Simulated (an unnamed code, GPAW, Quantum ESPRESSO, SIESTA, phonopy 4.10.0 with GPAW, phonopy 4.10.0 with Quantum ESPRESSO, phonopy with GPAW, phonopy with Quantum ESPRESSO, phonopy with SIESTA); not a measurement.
## NaCl (Pm-3m): phonons from several programs

How far do programs and bases agree on the phonons of NaCl (Pm-3m)?

Calculated with Quantum ESPRESSO 7.5; DFT LDA, scalar-relativistic, plane waves, JTH PAW pseudopotentials (first level).

Most raw output is cut from this account.

## Step 1: The structure

The structure is cubic, space group Pm-3m (No. 221). Conventional cell: a = 3.502 Å, b = 3.502 Å, c = 3.502 Å, α = 90.00°, β = 90.00°, γ = 90.00°. Na has 8 Cl at 3.03 Å nearest. Cl has 8 Na at 3.03 Å nearest. Farther neighbours and most contacts between anions are not listed.

## Step 2: A probe with smearing

A cheap run with smearing and empty bands tells whether the crystal has a gap, which sets the smearing width and the k meshes later on.

This step: DFT LDA, scalar-relativistic, plane waves, PAW; PAW set soft_1 (unnamed code).

input.yaml reads:

```yaml
crystal:
  lattice:
    - [3.50219, 0.0, 0.0]
    - [0.0, 3.50219, 0.0]
    - [0.0, 0.0, 3.50219]
  atoms:
    - { symbol: Na, position: [0.0, 0.0, 0.0] }
    - { symbol: Cl, position: [0.5, 0.5, 0.5] }
kpoints:
  mp_grid: { grid: [6, 6, 6] }
hamiltonian:
  xc: lda
  pseudopotentials: { kind: paw, paw: { folder: soft_1 }, xc_functional: pbe }
scf:
  occupations: { method: gaussian, width: 0.1 }
output:
  forces: true
  stress: true
  eigenvalues: true
```

Command:

```sh
$ dft run input.yaml --threads 4 --pin off --max-ram 9216MiB --backend cpu --events-out ev --progress --plain --runs-dir out
```

Run time: 0.97 s. Hardware: 4 threads of Intel Xeon at 2.50GHz (Skylake/Cascade Lake), shared host; peak memory 0.28 GiB.

Numbers from this step:

| Property | Result |
| --- | --- |
| pressure | -3.085 GPa |
| gap on the k-mesh | 3.602 eV |
| volume per atom | 21.48 Å³ |

A gap of 3.6 eV opens on this mesh, so the crystal is taken as an insulator; the start stands at -3.1 GPa.

## Step 3: The level's own cell, Quantum ESPRESSO LDA

A level has its own equilibrium cell, which is sought here; levels that aren't relaxed below take the first one's cell. Plane waves with JTH PAW potentials: the basis doesn't move with the atoms and converges with the cutoff.

This step: DFT LDA, scalar-relativistic, plane waves, JTH PAW pseudopotentials (Quantum ESPRESSO 7.5).

relax.py reads:

```python
import os
import numpy as np
from ase.io import read, write
from ase.calculators.espresso import Espresso, EspressoProfile
from ase.constraints import FixSymmetry
from ase.optimize import BFGS
from ase.filters import FrechetCellFilter

def calculator(label):
    return Espresso(profile=EspressoProfile(command='mpirun -n 4 pw.x -nk 4', pseudo_dir=os.path.abspath('pseudo')), directory=label,
                    pseudopotentials={'Na': 'Na.upf', 'Cl': 'Cl.upf'}, kpts=(6, 6, 6),
                    input_data=dict(ecutwfc=68.0, ecutrho=340.0, occupations='smearing', smearing='gaussian', degauss=0.002, conv_thr=1e-10,
                                    mixing_beta=0.7, electron_maxstep=200, tprnfor=True, tstress=True))

atoms = read('POSCAR')
atoms.set_constraint(FixSymmetry(atoms, symprec=1e-3))
atoms.calc = calculator('relax')
opt = BFGS(FrechetCellFilter(atoms), trajectory='relax.traj')
if not opt.run(fmax=0.002, steps=80):
    raise RuntimeError('relaxation not converged')
print('cell', atoms.cell.cellpar().round(4), 'volume per atom', round(atoms.get_volume() / len(atoms), 4))
```

POSCAR reads:

```
Na Cl
 1.0000000000000000
     3.5021900000000001    0.0000000000000000    0.0000000000000000
     0.0000000000000000    3.5021900000000001    0.0000000000000000
     0.0000000000000000    0.0000000000000000    3.5021900000000001
 Na  Cl 
   1   1
Direct
  0.0000000000000000  0.0000000000000000  0.0000000000000000
  0.5000000000000000  0.5000000000000000  0.5000000000000000
```

Command:

```sh
$ python relax.py
```

The steps of the relaxation:

| step | energy less that of the first step (eV) | volume (Å³) |
| --- | --- | --- |
| 1 | 0.0000 | 42.96 |
| 2 | -0.0066 | 42.59 |
| 3 | -0.0437 | 37.66 |
| 4 | -0.0457 | 38.52 |
| 5 | -0.0457 | 38.41 |

```
conventional cell, symmetrised  before  after   change
                         a (Å)   3.502  3.374   -3.7 %
                         b (Å)   3.502  3.374   -3.7 %
                         c (Å)   3.502  3.374   -3.7 %
              volume (Å³/atom)   21.48  19.21  -10.6 %
```

Final coordinates:

```xyz
2
Lattice="3.3741 0.0000 0.0000 0.0000 3.3741 0.0000 0.0000 0.0000 3.3741" Properties=species:S:1:pos:R:3 pbc="T T T"
Na    0.0000    0.0000    0.0000
Cl    1.6871    1.6871    1.6871
```

Numbers from this step:

```yaml
volume_per_atom: 19.21 Å³
```

The cutoff is raised for this step, since the stress converges more slowly than the forces and a low one would shrink the cell.

## Step 4: Displaced cells, Quantum ESPRESSO LDA (own cell)

Moving one atom of a 2×2×2 supercell by 0.01 Å and reading all forces gives a row of force constants; symmetry keeps the number of cells small.

forces.py reads:

```python
import os
import numpy as np
from ase.io import read, write
from ase.calculators.espresso import Espresso, EspressoProfile
from glob import glob

def calculator(label):
    return Espresso(profile=EspressoProfile(command='mpirun -n 4 pw.x -nk 4', pseudo_dir=os.path.abspath('pseudo')), directory=label,
                    pseudopotentials={'Na': 'Na.upf', 'Cl': 'Cl.upf'}, kpts=(3, 3, 3),
                    input_data=dict(ecutwfc=50.0, ecutrho=250.0, occupations='smearing', smearing='gaussian', degauss=0.002, conv_thr=1e-10,
                                    mixing_beta=0.7, electron_maxstep=200, tprnfor=True, tstress=False))

forces = []
for name in sorted(glob('POSCAR-*')):
    atoms = read(name, format='vasp')
    atoms.calc = calculator(name.replace('POSCAR', 'disp'))
    forces.append(atoms.get_forces())
    print(name, 'energy', round(atoms.get_potential_energy(), 6), 'eV  largest force', round(float(abs(forces[-1]).max()), 5), 'eV/A', flush=True)
np.save('forces.npy', np.array(forces))
```

POSCAR reads:

```
Na Cl
 1.0000000000000000
     3.3741125999999992    0.0000000000000000    0.0000000000000000
     0.0000000000000000    3.3741125999999992    0.0000000000000000
     0.0000000000000000    0.0000000000000000    3.3741125999999992
 Na  Cl 
   1   1
Direct
  0.0000000000000000  0.0000000000000000  0.0000000000000000
  0.5000000000000000  0.5000000000000000  0.5000000000000000
```

displace.py reads:

```python
import phonopy
from phonopy.interface.calculator import read_crystal_structure, write_supercells_with_displacements

cell, info = read_crystal_structure('POSCAR', interface_mode='vasp')
ph = phonopy.Phonopy(cell, supercell_matrix=[2, 2, 2], primitive_matrix='P')
ph.generate_displacements(distance=0.01)
write_supercells_with_displacements('vasp', ph.supercell, ph.supercells_with_displacements)
ph.save('phonopy_disp.yaml')
print(len(ph.supercells_with_displacements), 'displaced supercells of', len(ph.supercell), 'atoms')
```

Command:

```sh
$ python displace.py
$ python forces.py
```

The largest force components lie between 0.016 and 0.023 eV/Å. The forces are taken at 50 Ry, well under the cutoff of the relaxation, so they carry a larger basis error.

## Step 5: From forces to phonons, Quantum ESPRESSO LDA (own cell)

Forces over shifts give the constants, symmetry fills in the rest, and the drift of the forces is removed so that the acoustic modes vanish at Γ. Only wavevectors that fit the supercell are exact.

phonons.py reads:

```python
import numpy as np
import phonopy

ph = phonopy.load('phonopy_disp.yaml', produce_fc=False, is_nac=False)
f = np.load('forces.npy')
ph.forces = f - f.mean(axis=1, keepdims=True)
ph.produce_force_constants()
ph.symmetrize_force_constants()
ph.run_mesh([2, 2, 2], is_gamma_center=True)
for q, w, x in zip(ph.mesh.qpoints, ph.mesh.weights, ph.mesh.frequencies):
    print('q', np.round(q, 4), 'weight', w, 'THz', np.round(x, 3))
ph.run_mesh([15, 15, 15], is_gamma_center=True)
ph.run_thermal_properties(temperatures=[100, 300], cutoff_frequency=0.05)
for t, F, S, C in zip(*ph.thermal_properties.thermal_properties):
    print(f'T {t:.0f} K  F {F:.3f} kJ/mol  S {S:.3f} J/K/mol  Cv {C:.3f} J/K/mol')
```

Command:

```sh
$ python phonons.py
```

Numbers from this step:

| Property | Result |
| --- | --- |
| share of modes beyond 3i cm⁻¹ on the dense interpolated mesh | 0.0594 |
| lowest frequency on the path | -75.49 cm⁻¹ |
| highest optical zone-centre mode (no LO-TO term) | 115.5 cm⁻¹ |
| lowest optical zone-centre mode | 115.5 cm⁻¹ |
| lowest mode on the q mesh (acoustic ones at the zone centre apart) | -75.49 cm⁻¹ |

No LO-TO term; unit eigenvectors of the mass-weighted matrix. The modes at Γ (shares of kinetic energy by element, %):

```
mode  frequency (cm⁻¹)  symmetry  Na %  Cl %
   1               0.0       T1u    39    61
   2               0.0       T1u    39    61
   3               0.0       T1u    39    61
   4             115.5       T1u    61    39
   5             115.5       T1u    61    39
   6             115.5       T1u    61    39
```

Displacements in mode 4 (115.5 cm⁻¹), the largest set to 1:
```
Na1  0.00  0.00  1.00
Cl2  0.00  0.00 -0.65
```

Frequencies (cm⁻¹) at each irreducible wavevector; negative means imaginary. Frequencies by wavevector:

| q (fractions) | star | mode 1 | mode 2 | mode 3 | mode 4 | mode 5 | mode 6 |
| --- | --- | --- | --- | --- | --- | --- | --- |
| 0 0 0 | 1 | 0 | 0 | 0 | 115.5 | 115.5 | 115.5 |
| -0.5 0 0 | 3 | -11.87 | -11.87 | 83.91 | 83.91 | 205.6 | 228.4 |
| -0.5 -0.5 0 | 3 | -75.49 | 74.3 | 149 | 149 | 187.9 | 187.9 |
| -0.5 -0.5 -0.5 | 1 | 152.1 | 152.1 | 152.1 | 169.1 | 169.1 | 169.1 |

Phonopy, no LO-TO term. Phonon branches along the path, in cm⁻¹:

```csv
point,branch 1,branch 2,branch 3,branch 4,branch 5,branch 6
Γ,0,0,0,116,116,116
halfway,-14,-14,102,102,146,180
X,-12,-12,84,84,206,228
halfway,-54,79,122,130,194,196
M,-76,74,149,149,188,188
halfway,-38,90,129,140,154,162
Γ,0,0,0,116,116,116
halfway,121,121,132,136,146,146
R,152,152,152,169,169,169
halfway,118,120,120,121,175,188
X,-12,-12,84,84,206,228
jump to R,152,152,152,169,169,169
halfway,107,120,150,150,179,179
M,-76,74,149,149,188,188
```

The phonon density of states has structure finer than the step of the table below, so its rows give means over 10 cm⁻¹, whole bins alone (the curve runs from -84.9 to 244 cm⁻¹). Peaks (cm⁻¹: height): Cl -20.6: 0.00766, 29.1: 0.0141, 64.3: 0.0165, 95.4: 0.0169, 132.7: 0.0182, 182.4: 0.0335; Na 93.3: 0.0296, 105.7: 0.0295, 118.2: 0.0335, 130.6: 0.0332, 149.2: 0.0468.

Phonopy on the run's constants, 17x17x17 mesh, Gaussian sigma 2.4 cm-1. Phonon density of states against wavenumber; means over each step; values in 1/cm⁻¹/cell:

```csv
wavenumber (cm⁻¹),Cl,Na
-70,0.00218,2.3e-6
-60,0.00434,2.2e-5
-50,0.0046,8.6e-5
-40,0.00495,2.1e-4
-30,0.00551,4.1e-4
-20,0.00670,8.7e-4
-10,0.00411,9.2e-4
0,4.7e-4,1.7e-4
10,0.00154,1.6e-4
20,0.00485,6.0e-4
30,0.0111,0.00228
40,0.00448,0.00103
50,0.00439,3.6e-4
60,0.0107,0.00170
70,0.0103,0.00334
80,0.00606,0.0158
90,0.0118,0.0278
100,0.0130,0.0256
110,0.0137,0.0245
120,0.0145,0.0254
130,0.0163,0.0264
140,0.0153,0.0294
150,0.0197,0.0404
160,0.0176,0.0170
170,0.0253,0.0162
180,0.0323,0.0141
190,0.0237,0.00981
200,0.00944,0.00668
210,9.0e-4,0.00513
220,6.8e-5,0.00311
230,2.4e-6,5.6e-4
```

The thermal lines of the log leave the imaginary modes out and are not taken as results.

The lowest mode on the 2×2×2 mesh, acoustic ones at Γ apart, is imaginary, 75i cm⁻¹.

## Step 6: The level's own cell, GPAW LDA

A level has its own equilibrium cell, which is sought here; levels that aren't relaxed below take the first one's cell. Plane waves don't move with the atoms and converge with the cutoff; the PAW setups add fixed atomic parts.

This step: DFT LDA, scalar-relativistic, plane waves, GPAW PAW setups (GPAW 26.7.0).

relax.py reads:

```python
import os
import numpy as np
from ase.io import read, write
from gpaw import GPAW, PW, FermiDirac
from ase.constraints import FixSymmetry
from ase.optimize import BFGS
from ase.filters import FrechetCellFilter

def calculator(label):
    return GPAW(mode=PW(850), xc='LDA', kpts={'size': (6, 6, 6), 'gamma': True}, occupations=FermiDirac(0.01),
                convergence={'forces': 1e-4, 'density': 1e-7}, maxiter=200, txt=label + '.txt')

atoms = read('POSCAR')
atoms.set_constraint(FixSymmetry(atoms, symprec=1e-3))
atoms.calc = calculator('relax')
opt = BFGS(FrechetCellFilter(atoms), trajectory='relax.traj')
if not opt.run(fmax=0.002, steps=80):
    raise RuntimeError('relaxation not converged')
print('cell', atoms.cell.cellpar().round(4), 'volume per atom', round(atoms.get_volume() / len(atoms), 4))
```

POSCAR is that of step 4.

Command:

```sh
$ mpirun -n 4 gpaw python relax.py
```

Little changed from the start: no atom moved by 0.005 Å and no cell edge by 0.1 %.

Worked out from the results:

- volume per atom: 19.17 Å³

Its volume is 0.2 % below that of the first level. The cutoff is raised for this step, since the stress converges more slowly than the forces and a low one would shrink the cell.

## Step 7: Displaced cells, GPAW LDA (own cell)

forces.py reads:

```python
import os
import numpy as np
from ase.io import read, write
from gpaw import GPAW, PW, FermiDirac
from glob import glob
from ase.parallel import parprint, world

def calculator(label):
    return GPAW(mode=PW(650), xc='LDA', kpts={'size': (3, 3, 3), 'gamma': True}, occupations=FermiDirac(0.01),
                convergence={'forces': 1e-4, 'density': 1e-7}, maxiter=200, txt=label + '.txt')

forces = []
for name in sorted(glob('POSCAR-*')):
    atoms = read(name, format='vasp')
    atoms.calc = calculator(name.replace('POSCAR', 'disp'))
    forces.append(atoms.get_forces())
    parprint(name, 'energy', round(atoms.get_potential_energy(), 6), 'eV  largest force', round(float(abs(forces[-1]).max()), 5), 'eV/A', flush=True)
if world.rank == 0:
    np.save('forces.npy', np.array(forces))
```

POSCAR reads:

```
Na Cl
 1.0000000000000000
     3.3722226000000011    0.0000000000000000    0.0000000000000000
     0.0000000000000000    3.3722226000000011    0.0000000000000000
     0.0000000000000000    0.0000000000000000    3.3722226000000011
 Na  Cl 
   1   1
Direct
  0.0000000000000000  0.0000000000000000  0.0000000000000000
  0.5000000000000000  0.5000000000000000  0.5000000000000000
```

displace.py is that of step 4.

Command:

```sh
$ python displace.py
$ mpirun -n 4 gpaw python forces.py
```

Numbers from this step:

```
net force left over, by displaced cell : 0, 0 eV/Å
```

The largest force components lie between 0.016 and 0.023 eV/Å. The forces are taken at 650 eV, well under the cutoff of the relaxation, so they carry a larger basis error.

## Step 8: Force constants by phonopy, GPAW LDA (own cell)

phonons.py is that of step 5.

Command:

```sh
$ python phonons.py
```

Numbers from this step:

```yaml
share_of_modes_beyond_3i_cm_minus1_on_the_dense_interpolated_mesh: 0.0611
lowest_frequency_on_the_path: -76.31 cm⁻¹
highest_optical_zone_centre_mode_no_lo_to_term: 113.8 cm⁻¹
lowest_optical_zone_centre_mode: 113.8 cm⁻¹
lowest_mode_on_the_q_mesh_acoustic_ones_at_the_zone_centre_apart: -76.31 cm⁻¹
```

No LO-TO term; unit eigenvectors of the mass-weighted matrix. Modes at Γ, with each element's share of the kinetic energy:

| mode | frequency (cm⁻¹) | symmetry | Na % | Cl % |
| --- | --- | --- | --- | --- |
| 1 | 0.0 | T1u | 39 | 61 |
| 2 | 0.0 | T1u | 39 | 61 |
| 3 | 0.0 | T1u | 39 | 61 |
| 4 | 113.8 | T1u | 61 | 39 |
| 5 | 113.8 | T1u | 61 | 39 |
| 6 | 113.8 | T1u | 61 | 39 |

Frequencies (cm⁻¹) at each irreducible wavevector; negative means imaginary. Frequencies by wavevector:

```csv
q (fractions),star,mode 1,mode 2,mode 3,mode 4,mode 5,mode 6
0 0 0,1,0,0,0,113.8,113.8,113.8
-0.5 0 0,3,-17.77,-17.77,82.49,82.49,205.5,228.3
-0.5 -0.5 0,3,-76.31,72.76,148.4,148.4,187.3,187.3
-0.5 -0.5 -0.5,1,151.3,151.3,151.3,168.8,168.8,168.8
```

Phonopy, no LO-TO term. Phonon branches along the path, in cm⁻¹:

```
    point  branch 1  branch 2  branch 3  branch 4  branch 5  branch 6
        Γ         0         0         0       114       114       114
  halfway       -16       -16       100       100       146       180
        X       -18       -18        82        82       206       228
  halfway       -55        78       121       130       194       196
        M       -76        73       148       148       187       187
  halfway       -39        89       129       139       153       161
        Γ         0         0         0       114       114       114
  halfway       121       121       131       136       145       145
        R       151       151       151       169       169       169
  halfway       118       119       119       120       174       187
        X       -18       -18        82        82       206       228
jump to R       151       151       151       169       169       169
  halfway       106       119       150       150       179       179
        M       -76        73       148       148       187       187
```

The phonon density of states has structure finer than the step of the table below, so its rows give means over 10 cm⁻¹, whole bins alone (the curve runs from -85.7 to 244 cm⁻¹). Peaks (cm⁻¹: height): Cl -23.4: 0.0084, 28.5: 0.0126, 63.8: 0.0160, 94.9: 0.0165, 132.3: 0.0176, 182.1: 0.0334; Na 92.8: 0.0291, 105.3: 0.0287, 117.7: 0.0327, 130.2: 0.0323, 148.9: 0.0467.

Phonopy on the run's constants, 17x17x17 mesh, Gaussian sigma 2.4 cm-1. Table of phonon density of states by wavenumber; means over each step; values in 1/cm⁻¹/cell:

```csv
wavenumber (cm⁻¹),Cl,Na
-80,2.9e-4,0
-70,0.00249,3.0e-6
-60,0.00446,2.7e-5
-50,0.00468,9.8e-5
-40,0.00538,2.4e-4
-30,0.00621,4.7e-4
-20,0.00695,9.7e-4
-10,0.00270,7.8e-4
0,7.7e-4,2.1e-4
10,0.00268,9.7e-5
20,0.00467,7.0e-4
30,0.00996,0.00216
40,0.00442,9.5e-4
50,0.00454,3.9e-4
60,0.0113,0.00177
70,0.00949,0.00419
80,0.00627,0.0182
90,0.0122,0.0279
100,0.0129,0.0256
110,0.0137,0.0240
120,0.0142,0.0243
130,0.0162,0.0266
140,0.0152,0.0303
150,0.0194,0.0397
160,0.0180,0.0166
170,0.0262,0.0161
180,0.0322,0.0133
190,0.0228,0.00945
200,0.00911,0.00648
210,8.2e-4,0.00498
220,6.0e-5,0.00304
230,2.1e-6,5.3e-4
```

The thermal lines of the log leave the imaginary modes out and are not taken as results.

The highest mode goes from 228.4 cm⁻¹ in the first level to 228.3 cm⁻¹, in a cell 0.2 % smaller.

## Step 9: The two compared: Quantum ESPRESSO LDA JTH PAW 50 (own cell) and GPAW LDA 650 (own cell)

Modes are matched by rank at each shared wavevector, so modes of unlike symmetry can be paired where their order differs.

Numbers from this step:

```yaml
root_mean_square_difference: 2.05 cm⁻¹
largest_difference: 5.9 cm⁻¹
root_mean_square_difference_on_the_path: 1.4 cm⁻¹
largest_difference_on_the_path: 5.9 cm⁻¹
```

The 12 of 21 modes that differ most. Frequencies side by side:

| q (reciprocal lattice) | mode | Quantum ESPRESSO LDA JTH PAW 50 (own cell) (cm⁻¹) | GPAW LDA 650 (own cell) (cm⁻¹) |
| --- | --- | --- | --- |
| 0 0 0 | 4 | 115.5 | 113.8 |
| 0 0 0 | 5 | 115.5 | 113.8 |
| 0 0 0 | 6 | 115.5 | 113.8 |
| -0.5 0 0 | 1 | -11.87 | -17.77 |
| -0.5 0 0 | 2 | -11.87 | -17.77 |
| -0.5 0 0 | 3 | 83.91 | 82.49 |
| -0.5 0 0 | 4 | 83.91 | 82.49 |
| -0.5 -0.5 0 | 1 | -75.49 | -76.31 |
| -0.5 -0.5 0 | 2 | 74.3 | 72.76 |
| -0.5 -0.5 -0.5 | 1 | 152.1 | 151.3 |
| -0.5 -0.5 -0.5 | 2 | 152.1 | 151.3 |
| -0.5 -0.5 -0.5 | 3 | 152.1 | 151.3 |

Lines: Quantum ESPRESSO LDA JTH PAW 50 (own cell). The phonon branches at the labelled points (cm⁻¹):

(Unchanged from step 5.)

The same for GPAW LDA 650 (own cell):

```csv
point,branch 1,branch 2,branch 3,branch 4,branch 5,branch 6
Γ,0,0,0,114,114,114
X,-18,-18,82,82,206,228
M,-76,73,148,148,187,187
Γ,0,0,0,114,114,114
R,151,151,151,169,169,169
X,-18,-18,82,82,206,228
R,151,151,151,169,169,169
M,-76,73,148,148,187,187
```

Differences on the mesh leave out the acoustic modes at Γ and count each listed wavevector once.

The largest difference on the solved modes is 5.9 cm⁻¹, 2.6 % of the first level's highest frequency, between 12i and 18i cm⁻¹ as paired by rank.

[end of part 1 of 2]

[Host names and launcher messages were left out of these logs when they were recorded.]

[Logs are printed without paths, hosts, clocks, repeated set-up lines and the standing remarks that a program may print on its own settings, such as how far it seeks lower states.]

[Hosts, paths, dates, database ids (printed as entryN), source tags and the programs' standing remarks are cut or masked in the printed files.]
